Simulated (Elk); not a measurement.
# K2S (Fm-3m): refractive index against wavelength

The refractive index of K2S (Fm-3m) below the direct gap (2.60 eV on the mesh) is read from one computed spectrum, n = √(Re ε).

The structure is cubic, space group Fm-3m (No. 225). The conventional cell has a = 7.391 Å, b = 7.391 Å, c = 7.391 Å, α = 90.00°, β = 90.00°, γ = 90.00°. K on site c is surrounded by 4 S at 3.20 Å. Around S on site a lie 8 K at 3.20 Å.

Method: Elk 11.2.3 (patched build), PBE, independent particles, k-mesh 8×8×8, Lorentzian half width 0.1 eV.

Launch of the response step: `OMP_NUM_THREADS=4 elk`. The run took 14 s, its band step included, on 4 threads of Arm Neoverse V2 (shared host).

| wavelength (nm) | photon energy E (eV) | n |
| --- | --- | --- |
| 3000 | 0.413 | 1.8469 |
| 2000 | 0.620 | 1.8519 |
| 1550 | 0.800 | ? |
| 1310 | 0.946 | 1.8645 |
| 1064 | 1.165 | 1.8765 |
| 850 | 1.459 | 1.8982 |
| 700 | 1.771 | 1.9306 |

In the single-oscillator model n² − 1 = E₀E_d/(E₀² − E²), so 1/(n² − 1) = E₀/E_d − E²/(E₀E_d) is linear in E².

Working, on the rows shown:

| x = E² (eV²) | y = 1/(n² − 1) |
| --- | --- |
| 0.170801 | 0.414759 |
| 0.384302 | 0.411602 |
| 0.895757 | 0.403818 |
| 1.35784 | 0.396628 |
| 2.12762 | 0.384148 |
| 3.13716 | 0.366674 |

Means: x̄ = 1.3456, ȳ = 0.39627. Σ(x − x̄)(y − ȳ) = -0.1024, Σ(x − x̄)² = 6.328. Slope = -0.1024 / 6.328 = -0.01617; intercept = ȳ − slope · x̄ = 0.41804. Turned back into n, the line misses the rows shown by at most 0.0012.

Question: Predict the last column of the withheld row from the fit.

Answer: At x = 0.63984 the line gives y = 0.40769, that is 1.8582. The run gave 1.8581, so the interpolation is off by 8.8e-05, 0.1 % of the range in the table.

Refitted with all rows, the slope is -0.01618 and the intercept 0.41805. These give E₀ = √(intercept/−slope) = 5.08 eV and E_d = E₀/intercept = 12.2 eV; E₀ is 2.0 times the direct gap. The electronic limit at long wavelengths, without lattice vibrations, is n = √(1 + 1/intercept) = 1.842. Excitons are left out and so are local fields; PBE gaps are as a rule too small. The values come from a sum over the points of one k-mesh and carry its error, which grows as the direct gap shrinks.
